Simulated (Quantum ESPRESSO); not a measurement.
# BN under biaxial strain, [001] free

How do the gap, the valleys and the masses of BN change in a film strained to its substrate, grown along [001]? The cell was relaxed beforehand at this level; its volume lies 1.5 % under that of the starting entry.

Program: Quantum ESPRESSO 7.5. Level of theory: DFT PBEsol, scalar-relativistic, plane waves, GBRV ultrasoft pseudopotentials. Results are calculated unless marked as measured.

This is a report of a sequence of runs, with most program output left out.

## (1) The starting structure

The structure is cubic, space group F-43m (No. 216). Conventional cell: a = 3.607 Å, b = 3.607 Å, c = 3.607 Å, α = 90.00°, β = 90.00°, γ = 90.00°. B has 4 N at 1.56 Å nearest. Nearest to N lie 4 B at 1.56 Å. Farther neighbours and most contacts between anions are not listed.

## (2) Ground state

The ground state of the cell from which the strained cells are made.

The input, scf.in:

```
&CONTROL
  calculation = 'scf'
  prefix      = 'x'
  outdir      = './tmp'
  pseudo_dir  = './pseudo'
  tprnfor     = .true.
  tstress     = .true.
/
&SYSTEM
  ibrav       = 0
  nat         = 2
  ntyp        = 2
  ecutwfc     = 45.0
  ecutrho     = 270.0
  occupations = 'fixed'
  nbnd        = 6
/
&ELECTRONS
  conv_thr         = 1.0d-12
  mixing_beta      = 0.7
  electron_maxstep = 100
/
ATOMIC_SPECIES
 B      10.8100  B.upf
 N      14.0070  N.upf
CELL_PARAMETERS angstrom
     0.000000000    1.803680610    1.803680610
     1.803680610    0.000000000    1.803680610
     1.803680610    1.803680610    0.000000000
ATOMIC_POSITIONS crystal
 B      0.000000000   0.000000000   0.000000000
 N      0.250000000   0.250000000   0.250000000
K_POINTS automatic
 8 8 8 0 0 0
```

Command:

```sh
> OMP_NUM_THREADS=1 mpirun -n 3 pw.x -nk 3 -in scf.in > scf.out
```

The job ended after 3.5 s (3 MPI ranks of Intel Xeon at 2.80GHz (Skylake/Cascade Lake), shared host; peak memory 0.08 GiB; 8.6 s of CPU time).

A gap read on the k-mesh alone can miss the band edges.

This step gave:

```yaml
free_energy: -362.5658 eV
energy_per_atom: -181.2829 eV
volume_per_atom: 5.868 Å³
pressure: 0.02300 GPa
gap_on_the_ground_state_mesh: 4.291 eV
```

At this level the gap is 4.29 eV on the k-mesh of the self-consistent run, which can miss the band edges.

## (3) Cell, strain +0 %

The unstrained member of the series.

Edit scf.in of step 2 so:

```diff
@@ -14,7 +14,8 @@
   ecutrho     = 270.0
-  occupations = 'fixed'
-  nbnd        = 6
+  occupations = 'smearing'
+  smearing    = 'gaussian'
+  degauss     = 0.001
 /
 &ELECTRONS
-  conv_thr         = 1.0d-12
+  conv_thr         = 1.0d-10
   mixing_beta      = 0.7
@@ -26,4 +27,4 @@
 CELL_PARAMETERS angstrom
-     0.000000000    1.803680610    1.803680610
-     1.803680610    0.000000000    1.803680610
+     0.000000000    1.803680610    1.803733180
+     1.803680610    0.000000000    1.803733180
      1.803680610    1.803680610    0.000000000
```

Elapsed: 4.1 s, on 3 MPI ranks; peak memory 0.08 GiB; 11 s of CPU time.

The pressure is 0.01 GPa.

The run ends at a pressure of 0.01 GPa.

## (4) Band edges, strain +0 %

Central differences along 13 directions give the curvature at each extremum. Two step lengths are used, which the caption names.

The input, bands.in:

```
&CONTROL
  verbosity = 'high'
  calculation = 'bands'
  prefix      = 'x'
  outdir      = './tmp'
  pseudo_dir  = './pseudo'
/
&SYSTEM
  nbnd = 12
  ibrav       = 0
  nat         = 2
  ntyp        = 2
  ecutwfc     = 45.0
  ecutrho     = 270.0
  occupations = 'smearing'
  smearing    = 'gaussian'
  degauss     = 0.001
/
&ELECTRONS
  diago_full_acc = .true.
  diago_thr_init = 1.0d-9
  conv_thr         = 1.0d-10
  mixing_beta      = 0.7
  electron_maxstep = 100
/
ATOMIC_SPECIES
 B      10.8100  B.upf
 N      14.0070  N.upf
CELL_PARAMETERS angstrom
     0.000000000    1.803680610    1.803733180
     1.803680610    0.000000000    1.803733180
     1.803680610    1.803680610    0.000000000
ATOMIC_POSITIONS crystal
 B      0.000000000   0.000000000   0.000000000
 N      0.250000000   0.250000000   0.250000000
K_POINTS crystal
 212
   0.000000000 -0.500000000 -0.500000000 1
   0.000000000 -0.488517413 -0.488517413 1
   0.011482587 -0.500000000 -0.488517413 1
   0.011482922 -0.488517078 -0.500000000 1
   0.008119415 -0.491880585 -0.483761169 1
  -0.008119415 -0.491880585 -0.500000000 1
   0.008119652 -0.483760933 -0.491880585 1
  -0.008119652 -0.500000237 -0.491880585 1
      [... 204 more points cut here ...]
```

Command:

```sh
> OMP_NUM_THREADS=1 mpirun -n 3 pw.x -nk 3 -in bands.in > bands.out
```

It took 7.6 s on 3 MPI ranks; peak memory 0.08 GiB.

Principal masses from central differences at 0.008 and 0.03 1/Å; none where several bands meet, where no mass tensor could be fitted or where the gap at the point is too small for a parabola; 0.04 and 0.08 1/Å away from Γ, extrapolated to zero step, since the plane-wave count jumps with k; further search points (duplicates, points on the flank of a listed extremum, points without a mass tensor) are left out. Band extrema:

| band | point | k1 | k2 | k3 | valleys in the zone | degeneracy | E - E_VBM (eV) | direct gap there (eV) | m1 (m_e) | m2 (m_e) | m3 (m_e) | DOS mass of one valley (m_e) | conductivity mass (m_e) | non-parabolicity (1/eV) |
| --- | --- | --- | --- | --- | --- | --- | --- | --- | --- | --- | --- | --- | --- | --- |
| conduction | (0,-0.5,-0.5) | 0 | -0.5 | -0.5 | 3 | 1 | 4.291 | 9.264 | 0.295 | 0.295 | 0.894 | 0.427 | 0.379 | - |
| valence | Γ | 0 | 0 | 0 | 1 | 3 | 0 | 8.799 | - | - | - | - | - | - |

The gap is 4.291 eV.

## (5) Cell, strain -0.5 %

The strain in the plane is imposed. The free axis is adjusted in a few runs until its stress vanishes, with the ions relaxed where symmetry leaves them free; the last run is shown.

Edit scf.in of step 3 so:

```diff
@@ -27,5 +27,5 @@
 CELL_PARAMETERS angstrom
-     0.000000000    1.803680610    1.803733180
-     1.803680610    0.000000000    1.803733180
-     1.803680610    1.803680610    0.000000000
+     0.000000000    1.794662207    1.807834541
+     1.794662207    0.000000000    1.807834541
+     1.794662207    1.794662207    0.000000000
 ATOMIC_POSITIONS crystal
```

Command:

```sh
> OMP_NUM_THREADS=1 mpirun -n 3 pw.x -nk 3 -in scf.in > scf.out
```

It took 3.9 s on 3 MPI ranks; peak memory 0.19 GiB; 11 s of CPU time.

With a free strain of +0.23 %, built into this cell, the stress on the free axis is gone.

## (6) Band edges, strain -0.5 %

The input, bands.in:

```
&CONTROL
  verbosity = 'high'
  calculation = 'bands'
  prefix      = 'x'
  outdir      = './tmp'
  pseudo_dir  = './pseudo'
/
&SYSTEM
  nbnd = 12
  ibrav       = 0
  nat         = 2
  ntyp        = 2
  ecutwfc     = 45.0
  ecutrho     = 270.0
  occupations = 'smearing'
  smearing    = 'gaussian'
  degauss     = 0.001
/
&ELECTRONS
  diago_full_acc = .true.
  diago_thr_init = 1.0d-9
  conv_thr         = 1.0d-10
  mixing_beta      = 0.7
  electron_maxstep = 100
/
ATOMIC_SPECIES
 B      10.8100  B.upf
 N      14.0070  N.upf
CELL_PARAMETERS angstrom
     0.000000000    1.794662207    1.807834541
     1.794662207    0.000000000    1.807834541
     1.794662207    1.794662207    0.000000000
ATOMIC_POSITIONS crystal
 B      0.000000000   0.000000000   0.000000000
 N      0.250000000   0.250000000   0.250000000
K_POINTS crystal
 318
   0.000000000  0.500000000  0.500000000 1
   0.000000000  0.511425174  0.511425174 1
   0.011425174  0.500000000  0.511425174 1
   0.011509032  0.511509032  0.500000000 1
   0.008078818  0.508078818  0.516157637 1
  -0.008078818  0.508078818  0.500000000 1
   0.008138115  0.516216933  0.508078818 1
  -0.008138115  0.499940704  0.508078818 1
      [... 310 more points cut here ...]
```

Command:

```sh
> OMP_NUM_THREADS=1 mpirun -n 3 pw.x -nk 3 -in bands.in > bands.out
```

The job ended after 10 s (3 MPI ranks; peak memory 0.19 GiB; 29 s of CPU time).

Principal masses from central differences at 0.008 and 0.03 1/Å; none where several bands meet, where no mass tensor could be fitted or where the gap at the point is too small for a parabola; 0.04 and 0.08 1/Å away from Γ, extrapolated to zero step, since the plane-wave count jumps with k; further search points (duplicates, points on the flank of a listed extremum, points without a mass tensor) are left out. Band extrema:

| band | point | k1 | k2 | k3 | valleys in the zone | degeneracy | E - E_VBM (eV) | direct gap there (eV) | m1 (m_e) | m2 (m_e) | m3 (m_e) | DOS mass of one valley (m_e) | conductivity mass (m_e) | non-parabolicity (1/eV) |
| --- | --- | --- | --- | --- | --- | --- | --- | --- | --- | --- | --- | --- | --- | --- |
| conduction | (0,0.5,0.5) | 0 | 0.5 | 0.5 | 2 | 1 | 4.232 | 9.3 | 0.293 | 0.295 | 0.879 | 0.424 | 0.378 | - |
| conduction | (0.5,0.5,0) | 0.5 | 0.5 | 0 | 1 | 1 | 4.361 | 9.329 | 0.293 | 0.293 | 0.891 | 0.424 | 0.377 | - |
| valence | Γ | 0 | 0 | 0 | 1 | 2 | 0 | 8.795 | - | - | - | - | - | - |

The gap is 4.232 eV, -59 meV against the first member of the series.

## (7) Cell, strain +0.5 %

Edit scf.in of step 5 so:

```diff
@@ -27,5 +27,5 @@
 CELL_PARAMETERS angstrom
-     0.000000000    1.794662207    1.807834541
-     1.794662207    0.000000000    1.807834541
-     1.794662207    1.794662207    0.000000000
+     0.000000000    1.812699013    1.799576963
+     1.812699013    0.000000000    1.799576963
+     1.812699013    1.812699013    0.000000000
 ATOMIC_POSITIONS crystal
```

Command:

```sh
> OMP_NUM_THREADS=1 mpirun -n 3 pw.x -nk 3 -in scf.in > scf.out
```

The job ended after 3.6 s (3 MPI ranks; peak memory 0.19 GiB; 10 s of CPU time).

With a free strain of -0.23 %, built into this cell, the stress on the free axis is gone.

## (8) Band edges, strain +0.5 %

The input, bands.in:

```
&CONTROL
  verbosity = 'high'
  calculation = 'bands'
  prefix      = 'x'
  outdir      = './tmp'
  pseudo_dir  = './pseudo'
/
&SYSTEM
  nbnd = 12
  ibrav       = 0
  nat         = 2
  ntyp        = 2
  ecutwfc     = 45.0
  ecutrho     = 270.0
  occupations = 'smearing'
  smearing    = 'gaussian'
  degauss     = 0.001
/
&ELECTRONS
  diago_full_acc = .true.
  diago_thr_init = 1.0d-9
  conv_thr         = 1.0d-10
  mixing_beta      = 0.7
  electron_maxstep = 100
/
ATOMIC_SPECIES
 B      10.8100  B.upf
 N      14.0070  N.upf
CELL_PARAMETERS angstrom
     0.000000000    1.812699013    1.799576963
     1.812699013    0.000000000    1.799576963
     1.812699013    1.812699013    0.000000000
ATOMIC_POSITIONS crystal
 B      0.000000000   0.000000000   0.000000000
 N      0.250000000   0.250000000   0.250000000
K_POINTS crystal
 265
   0.000000000  0.500000000  0.500000000 1
   0.000000000  0.511540000  0.511540000 1
   0.011540000  0.500000000  0.511540000 1
   0.011456463  0.511456463  0.500000000 1
   0.008160012  0.508160012  0.516320025 1
  -0.008160012  0.508160012  0.500000000 1
   0.008100943  0.516260955  0.508160012 1
  -0.008100943  0.500059070  0.508160012 1
      [... 257 more points cut here ...]
```

Command:

```sh
> OMP_NUM_THREADS=1 mpirun -n 3 pw.x -nk 3 -in bands.in > bands.out
```

Run time: 9.1 s. Hardware: 3 MPI ranks; peak memory 0.19 GiB; 26 s of CPU time.

Principal masses from central differences at 0.008 and 0.03 1/Å; none where several bands meet, where no mass tensor could be fitted or where the gap at the point is too small for a parabola; 0.04 and 0.08 1/Å away from Γ, extrapolated to zero step, since the plane-wave count jumps with k; further search points (duplicates, points on the flank of a listed extremum, points without a mass tensor) are left out. Band extrema:

| band | point | k1 | k2 | k3 | valleys in the zone | degeneracy | E - E_VBM (eV) | direct gap there (eV) | m1 (m_e) | m2 (m_e) | m3 (m_e) | DOS mass of one valley (m_e) | conductivity mass (m_e) | non-parabolicity (1/eV) |
| --- | --- | --- | --- | --- | --- | --- | --- | --- | --- | --- | --- | --- | --- | --- |
| conduction | (0,0.5,0.5) | 0 | 0.5 | 0.5 | 2 | 1 | 4.278 | 9.226 | 0.293 | 0.295 | 0.898 | 0.427 | 0.379 | - |
| conduction | (0.5,0.5,0) | 0.5 | 0.5 | 0 | 1 | 1 | 4.153 | 9.2 | 0.295 | 0.295 | 0.881 | 0.425 | 0.379 | - |
| valence | Γ | 0 | 0 | 0 | 1 | 1 | 0 | 8.683 | 0.513 | 0.518 | 0.518 | 0.516 | 0.516 | - |

The gap is 4.153 eV, -138 meV against the first member of the series.

## (9) Cell, strain -1 %

Edit scf.in of step 7 so:

```diff
@@ -27,5 +27,5 @@
 CELL_PARAMETERS angstrom
-     0.000000000    1.812699013    1.799576963
-     1.812699013    0.000000000    1.799576963
-     1.812699013    1.812699013    0.000000000
+     0.000000000    1.785643804    1.811988472
+     1.785643804    0.000000000    1.811988472
+     1.785643804    1.785643804    0.000000000
 ATOMIC_POSITIONS crystal
```

Command:

```sh
> OMP_NUM_THREADS=1 mpirun -n 3 pw.x -nk 3 -in scf.in > scf.out
```

The job ended after 4 s (3 MPI ranks; peak memory 0.19 GiB).

With a free strain of +0.46 %, built into this cell, the stress on the free axis is gone.

## (10) Band edges, strain -1 %

The input, bands.in:

```
&CONTROL
  verbosity = 'high'
  calculation = 'bands'
  prefix      = 'x'
  outdir      = './tmp'
  pseudo_dir  = './pseudo'
/
&SYSTEM
  nbnd = 12
  ibrav       = 0
  nat         = 2
  ntyp        = 2
  ecutwfc     = 45.0
  ecutrho     = 270.0
  occupations = 'smearing'
  smearing    = 'gaussian'
  degauss     = 0.001
/
&ELECTRONS
  diago_full_acc = .true.
  diago_thr_init = 1.0d-9
  conv_thr         = 1.0d-10
  mixing_beta      = 0.7
  electron_maxstep = 100
/
ATOMIC_SPECIES
 B      10.8100  B.upf
 N      14.0070  N.upf
CELL_PARAMETERS angstrom
     0.000000000    1.785643804    1.811988472
     1.785643804    0.000000000    1.811988472
     1.785643804    1.785643804    0.000000000
ATOMIC_POSITIONS crystal
 B      0.000000000   0.000000000   0.000000000
 N      0.250000000   0.250000000   0.250000000
K_POINTS crystal
 318
   0.000000000  0.500000000  0.500000000 1
   0.000000000  0.511367762  0.511367762 1
   0.011367762  0.500000000  0.511367762 1
   0.011535477  0.511535477  0.500000000 1
   0.008038221  0.508038221  0.516076443 1
  -0.008038221  0.508038221  0.500000000 1
   0.008156814  0.516195035  0.508038221 1
  -0.008156814  0.499881407  0.508038221 1
      [... 310 more points cut here ...]
```

Command:

```sh
> OMP_NUM_THREADS=1 mpirun -n 3 pw.x -nk 3 -in bands.in > bands.out
```

Elapsed: 10 s, on 3 MPI ranks; peak memory 0.19 GiB.

Principal masses from central differences at 0.008 and 0.03 1/Å; none where several bands meet, where no mass tensor could be fitted or where the gap at the point is too small for a parabola; 0.04 and 0.08 1/Å away from Γ, extrapolated to zero step, since the plane-wave count jumps with k; further search points (duplicates, points on the flank of a listed extremum, points without a mass tensor) are left out. Band extrema:

| band | point | k1 | k2 | k3 | valleys in the zone | degeneracy | E - E_VBM (eV) | direct gap there (eV) | m1 (m_e) | m2 (m_e) | m3 (m_e) | DOS mass of one valley (m_e) | conductivity mass (m_e) | non-parabolicity (1/eV) |
| --- | --- | --- | --- | --- | --- | --- | --- | --- | --- | --- | --- | --- | --- | --- |
| conduction | (0,0.5,0.5) | 0 | 0.5 | 0.5 | 2 | 1 | 4.172 | 9.336 | 0.292 | 0.296 | 0.871 | 0.422 | 0.377 | - |
| conduction | (0.5,0.5,0) | 0.5 | 0.5 | 0 | 1 | 1 | 4.433 | 9.396 | 0.291 | 0.291 | 0.905 | 0.425 | 0.376 | - |
| valence | Γ | 0 | 0 | 0 | 1 | 2 | 0 | 8.79 | - | - | - | - | - | - |

The gap is 4.172 eV, -119 meV against the first member of the series.

## (11) Cell, strain +1 %

Edit scf.in of step 9 so:

```diff
@@ -27,5 +27,5 @@
 CELL_PARAMETERS angstrom
-     0.000000000    1.785643804    1.811988472
-     1.785643804    0.000000000    1.811988472
-     1.785643804    1.785643804    0.000000000
+     0.000000000    1.821717416    1.795372748
+     1.821717416    0.000000000    1.795372748
+     1.821717416    1.821717416    0.000000000
 ATOMIC_POSITIONS crystal
```

Command:

```sh
> OMP_NUM_THREADS=1 mpirun -n 3 pw.x -nk 3 -in scf.in > scf.out
```

Wall time 3.6 s (3 MPI ranks); peak memory 0.19 GiB; 10 s of CPU time.

With a free strain of -0.46 %, built into this cell, the stress on the free axis is gone.

## (12) Band edges, strain +1 %

The input, bands.in:

```
&CONTROL
  verbosity = 'high'
  calculation = 'bands'
  prefix      = 'x'
  outdir      = './tmp'
  pseudo_dir  = './pseudo'
/
&SYSTEM
  nbnd = 12
  ibrav       = 0
  nat         = 2
  ntyp        = 2
  ecutwfc     = 45.0
  ecutrho     = 270.0
  occupations = 'smearing'
  smearing    = 'gaussian'
  degauss     = 0.001
/
&ELECTRONS
  diago_full_acc = .true.
  diago_thr_init = 1.0d-9
  conv_thr         = 1.0d-10
  mixing_beta      = 0.7
  electron_maxstep = 100
/
ATOMIC_SPECIES
 B      10.8100  B.upf
 N      14.0070  N.upf
CELL_PARAMETERS angstrom
     0.000000000    1.821717416    1.795372748
     1.821717416    0.000000000    1.795372748
     1.821717416    1.821717416    0.000000000
ATOMIC_POSITIONS crystal
 B      0.000000000   0.000000000   0.000000000
 N      0.250000000   0.250000000   0.250000000
K_POINTS crystal
 265
   0.000000000  0.500000000  0.500000000 1
   0.000000000  0.511597413  0.511597413 1
   0.011597413  0.500000000  0.511597413 1
   0.011429698  0.511429698  0.500000000 1
   0.008200610  0.508200610  0.516401219 1
  -0.008200610  0.508200610  0.500000000 1
   0.008082017  0.516282626  0.508200610 1
  -0.008082017  0.500118593  0.508200610 1
      [... 257 more points cut here ...]
```

Command:

```sh
> OMP_NUM_THREADS=1 mpirun -n 3 pw.x -nk 3 -in bands.in > bands.out
```

It took 8.7 s on 3 MPI ranks; peak memory 0.19 GiB.

Principal masses from central differences at 0.008 and 0.03 1/Å; none where several bands meet, where no mass tensor could be fitted or where the gap at the point is too small for a parabola; 0.04 and 0.08 1/Å away from Γ, extrapolated to zero step, since the plane-wave count jumps with k; further search points (duplicates, points on the flank of a listed extremum, points without a mass tensor) are left out. Band extrema:

| band | point | k1 | k2 | k3 | valleys in the zone | degeneracy | E - E_VBM (eV) | direct gap there (eV) | m1 (m_e) | m2 (m_e) | m3 (m_e) | DOS mass of one valley (m_e) | conductivity mass (m_e) | non-parabolicity (1/eV) |
| --- | --- | --- | --- | --- | --- | --- | --- | --- | --- | --- | --- | --- | --- | --- |
| conduction | (0,0.5,0.5) | 0 | 0.5 | 0.5 | 2 | 1 | 4.267 | 9.188 | 0.292 | 0.296 | 0.909 | 0.428 | 0.38 | - |
| conduction | (0.5,0.5,0) | 0.5 | 0.5 | 0 | 1 | 1 | 4.018 | 9.138 | 0.297 | 0.297 | 0.871 | 0.425 | 0.381 | - |
| valence | Γ | 0 | 0 | 0 | 1 | 1 | 0 | 8.569 | 0.511 | 0.516 | 0.516 | 0.514 | 0.514 | - |

The gap is 4.018 eV, -274 meV against the first member of the series.

## (13) Cell, strain -1.5 %

Edit scf.in of step 11 so:

```diff
@@ -27,5 +27,5 @@
 CELL_PARAMETERS angstrom
-     0.000000000    1.821717416    1.795372748
-     1.821717416    0.000000000    1.795372748
-     1.821717416    1.821717416    0.000000000
+     0.000000000    1.776625401    1.816076119
+     1.776625401    0.000000000    1.816076119
+     1.776625401    1.776625401    0.000000000
 ATOMIC_POSITIONS crystal
```

Command:

```sh
> OMP_NUM_THREADS=1 mpirun -n 3 pw.x -nk 3 -in scf.in > scf.out
```

Wall time 3.5 s (3 MPI ranks); peak memory 0.19 GiB; 9.8 s of CPU time.

With a free strain of +0.69 %, built into this cell, the stress on the free axis is gone.

(Continued in part 2 of 2.)

[Launcher and loader lines and one remark on files are left out of these logs.]

[Logs are printed without paths, hosts, clocks, repeated set-up lines and the standing remarks that a program may print on its own settings, such as how far it seeks lower states.]

[Hosts, paths, dates, database ids (printed as entryN), source tags and the programs' standing remarks are cut or masked in the printed files.]
